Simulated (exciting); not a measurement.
## Electron–core-hole interaction in the N K spectrum of Li2ZrN2

Wanted: the near-edge spectrum and the bound core excitons at the N K edge of Li2ZrN2.

Calculated with exciting sodium; X-ray absorption, core-level Bethe-Salpeter equation, exchange and statically screened direct term, Tamm-Dancoff, all-electron LAPW+lo LDA.

## Step 1: The starting structure

It takes space group P-3m1 (No. 164, trigonal). Conventional cell: a = 3.278 Å, b = 3.278 Å, c = 5.434 Å, α = 90.00°, β = 90.00°, γ = 120.00°. Nearest to Zr lie 6 N at 2.25 Å. Nearest to N lie 4 Li at 2.08 to 2.14 Å and 3 Zr at 2.25 Å. Nearest to Li lie 4 N at 2.08 to 2.14 Å and 3 Li at 2.28 Å. Farther neighbours and most contacts between anions are not listed.

Structure file:

```xyz
5
Lattice="3.2783 0.0000 0.0000 -1.6392 2.8391 0.0000 0.0000 0.0000 5.4338" Properties=species:S:1:pos:R:3 pbc="T T T"
Zr    0.0000    0.0000    0.0000
N     0.0000    1.8927    1.2123
N     1.6392    0.9464    4.2215
Li    0.0000    1.8927    3.3495
Li    1.6392    0.9464    2.0843
```

Differences between curves are given as r.m.s. difference over r.m.s. height.

## Step 2: Ground state

The species files are the program's own, with muffin-tin radii set in the input.

Input file input.xml:

```
<input>
  <title>Li2ZrN2</title>
  <structure speciespath="." autormt="false" epslat="1.0e-5">
    <crystal>
      <basevect>6.1951013807 0.0000000000 0.0000000000</basevect>
      <basevect>-3.0975506904 5.3651151748 0.0000000000</basevect>
      <basevect>0.0000000000 0.0000000000 10.2684147712</basevect>
    </crystal>
    <species speciesfile="Zr.xml" rmt="2.240">
      <atom coord="0.0000000000 0.0000000000 0.0000000000"/>
    </species>
    <species speciesfile="N.xml" rmt="1.880">
      <atom coord="0.3333333333 0.6666666667 0.2231047700"/>
      <atom coord="0.6666666667 0.3333333333 0.7768952300"/>
    </species>
    <species speciesfile="Li.xml" rmt="1.940">
      <atom coord="0.3333333333 0.6666666667 0.6164267200"/>
      <atom coord="0.6666666667 0.3333333333 0.3835732800"/>
    </species>
  </structure>
  <groundstate do="fromscratch" xctype="LDA_PW" ngridk="5 5 3" rgkmax="7" gmaxvr="14" nempty="8" swidth="0.001" maxscl="100" epsengy="1e-5"/>
</input>
```

Run with:

```bash
$ OMP_NUM_THREADS=1 mpirun -n 2 exciting
```

Output:

```text
EXCITING SODIUM started
********************************************************************************
* Ground-state run starting from atomic densities                              *
********************************************************************************
+ Starting initialization                                                      +
 Lattice vectors (cartesian) :
      6.1951013807      0.0000000000      0.0000000000
     -3.0975506904      5.3651151748      0.0000000000
      0.0000000000      0.0000000000     10.2684147712
 Reciprocal lattice vectors (cartesian) :
      1.0142183188      0.5855592194     -0.0000000000
      0.0000000000      1.1711184387      0.0000000000
      0.0000000000     -0.0000000000      0.6118943817
 Unit cell volume                           :     341.2957420904
 Brillouin zone volume                      :       0.7267896515
 Species :    1 (Zr)
     parameters loaded from                 :    Zr.xml
     name                                   :    zirconium
     nuclear charge                         :     -40.00000000
     electronic charge                      :      40.00000000
     atomic mass                            :  166291.17910000
     muffin-tin radius                      :       2.24000000
     # of radial points in muffin-tin       :     400
     atomic positions (lattice) :
       1 :   0.00000000  0.00000000  0.00000000
 Species :    2 (N)
     parameters loaded from                 :    N.xml
     name                                   :    nitrogen
     nuclear charge                         :      -7.00000000
     electronic charge                      :       7.00000000
     atomic mass                            :   25532.72506000
     muffin-tin radius                      :       1.88000000
     # of radial points in muffin-tin       :     250
     atomic positions (lattice) :
       1 :   0.33333333  0.66666667  0.22310477
       2 :   0.66666667  0.33333333  0.77689523
 Species :    3 (Li)
     parameters loaded from                 :    Li.xml
     name                                   :    lithium
     nuclear charge                         :      -3.00000000
     electronic charge                      :       3.00000000
     atomic mass                            :   12652.66897000
     muffin-tin radius                      :       1.94000000
     # of radial points in muffin-tin       :     250
     atomic positions (lattice) :
       1 :   0.33333333  0.66666667  0.61642672
       2 :   0.66666667  0.33333333  0.38357328
 Total number of atoms per unit cell        :       5
 Spin treatment                             :    spin-unpolarised
 Number of Bravais lattice symmetries       :      24
 Number of crystal symmetries               :      12
 k-point grid                               :       5    5    3
 Total number of k-points                   :      12
 k-point set is reduced with crystal symmetries
 R^MT_min * |G+k|_max (rgkmax)              :       7.00000000
 Species with R^MT_min                      :       2 (N)
 Maximum |G+k| for APW functions            :       3.72340426
 Maximum |G| for potential and density      :      14.00000000
 G-vector grid sizes                        :      30    30    48
 Total number of G-vectors                  :   15831
 Maximum angular momentum used for
     APW functions                          :       8
     computing H and O matrix elements      :       8
     potential and density                  :       8
     inner part of muffin-tin               :       2
 Total nuclear charge                       :     -60.00000000
 Total electronic charge                    :      60.00000000
 Total core charge                          :      32.00000000
 Total valence charge                       :      28.00000000
 Number of empty states                     :       8
 Total number of valence states             :      23
 Maximum Hamiltonian size                   :     338
 Maximum number of plane-waves              :     313
 Total number of local-orbitals             :      25
 Exchange-correlation type                  :       3
     Perdew-Wang, Phys. Rev. B 45, 13244 (1992)
 Smearing scheme                            :    Gaussian
 Smearing width                             :       0.00100000
 Using multisecant Broyden potential mixing
+ Ending initialization                                                        +
********************************************************************************
* Groundstate module started                                                   *
********************************************************************************
 Output level for this task is set to normal
+ Self-consistent loop started                                                 +
 Density and potential initialised from atomic data
+ SCF iteration number :    1                                                  +
 Total energy                               :     -3710.23199424
 _______________________________________________________________
 Fermi energy                               :         0.21198663
 Kinetic energy                             :      3845.09746018
 Coulomb energy                             :     -7427.93832563
 Exchange energy                            :      -122.36252681
 Correlation energy                         :        -5.02860197
 DOS at Fermi energy (states/Ha/cell)       :         0.00000000
 Electron charges :
     core                                   :        32.00000000
     core leakage                           :         0.00003925
     valence                                :        28.00000000
     interstitial                           :         3.90355332
     charge in muffin-tin spheres :
                  atom     1    Zr          :        36.42487760
                  atom     2     N          :         7.52689239
                  atom     3     N          :         7.52689239
                  atom     4    Li          :         2.30889216
                  atom     5    Li          :         2.30889216
     total charge in muffin-tins            :        56.09644668
     total charge                           :        60.00000000
 Estimated fundamental gap                  :         0.16645385
        valence-band maximum at    1      0.0000  0.0000  0.0000
     conduction-band minimum at    8      0.4000  0.0000  0.3333
[... further iterations ...]
| Convergence targets achieved. Performing final SCF iteration                 +
 Total energy                               :     -3719.15012362
 _______________________________________________________________
 Fermi energy                               :         0.25650193
 Kinetic energy                             :      3836.61638528
 Coulomb energy                             :     -7428.77096871
 Exchange energy                            :      -121.98772238
 Correlation energy                         :        -5.00781782
 DOS at Fermi energy (states/Ha/cell)       :         0.00000000
 Electron charges :
     core                                   :        32.00000000
     core leakage                           :         0.00003733
     valence                                :        28.00000000
     interstitial                           :         4.64051724
     charge in muffin-tin spheres :
                  atom     1    Zr          :        37.06368218
                  atom     2     N          :         6.76095666
                  atom     3     N          :         6.76095666
                  atom     4    Li          :         2.38694364
                  atom     5    Li          :         2.38694364
     total charge in muffin-tins            :        55.35948276
     total charge                           :        60.00000000
 Estimated fundamental gap                  :         0.06554718
        valence-band maximum at    1      0.0000  0.0000  0.0000
     conduction-band minimum at    9      0.6000  0.0000  0.3333
+ Self-consistent loop stopped                                                 +
 STATE.OUT is written
********************************************************************************
* Groundstate module stopped                                                   *
********************************************************************************
 Total time spent (seconds)                 :        30.75
- CAUTION! Warnings have been written in file WARNING.OUT !                    -
| EXCITING SODIUM stopped                                                      =
```

The job ended after 32 s (2 MPI ranks of Arm Neoverse V1, shared host).

The warnings file holds hints only, no warning.

The mesh shows a gap of 1.78 eV. Core levels (Dirac, from the valence top):

```csv
atom,level,energy (eV)
Zr,2s1/2,-2458.6
Zr,2p1/2,-2251.7
Zr,2p3/2,-2166.0
Zr,3s1/2,-396.6
Zr,3p1/2,-319.6
Zr,3p3/2,-305.9
Zr,3d3/2,-169.5
Zr,3d5/2,-167.0
N,1s1/2,-371.4
```

## Step 3: A richer basis for the empty states

Each species file gets more local orbitals, built from u and its energy derivative at 0.15 Ha and u at 0.9 Ha.

input.xml is that of step 2.

Input file SPECIES.xml, added lines:

```
<lo l="L">  <!-- L = 0, 1, 2 -->
  <wf matchingOrder="0" trialEnergy="0.1500" searchE="false"/>
  <wf matchingOrder="1" trialEnergy="0.1500" searchE="false"/>
  <wf matchingOrder="0" trialEnergy="0.9000" searchE="false"/>
</lo>
```

Run with:

```bash
$ OMP_NUM_THREADS=1 mpirun -n 2 exciting
```

Output:

```text
EXCITING SODIUM started
********************************************************************************
* Ground-state run starting from atomic densities                              *
********************************************************************************
+ Starting initialization                                                      +
[... lattice and species ...]
 Spin treatment                             :    spin-unpolarised
 Number of Bravais lattice symmetries       :      24
[...]
+ Self-consistent loop stopped                                                 +
 STATE.OUT is written
********************************************************************************
* Groundstate module stopped                                                   *
********************************************************************************
 Total time spent (seconds)                 :        32.87
- CAUTION! Warnings have been written in file WARNING.OUT !                    -
| EXCITING SODIUM stopped                                                      =
[key lines of the parts left out:]
Total energy                               :     -3719.15170329
Fermi energy                               :         0.25684118
```

Wall time 34 s (2 MPI ranks).

Against the first ground state the total energy moves by -9 meV an atom and the gap by 0.00 eV.

(Continued in part 2 of 3.)

[Banner, clock and machine lines of the logs are left out without a mark of their own.]

[Logs are printed without paths, hosts, clocks, repeated set-up lines and the standing remarks that a program may print on its own settings, such as how far it seeks lower states.]

[Hosts, paths, dates, database ids (printed as entryN), source tags and the programs' standing remarks are cut or masked in the printed files.]
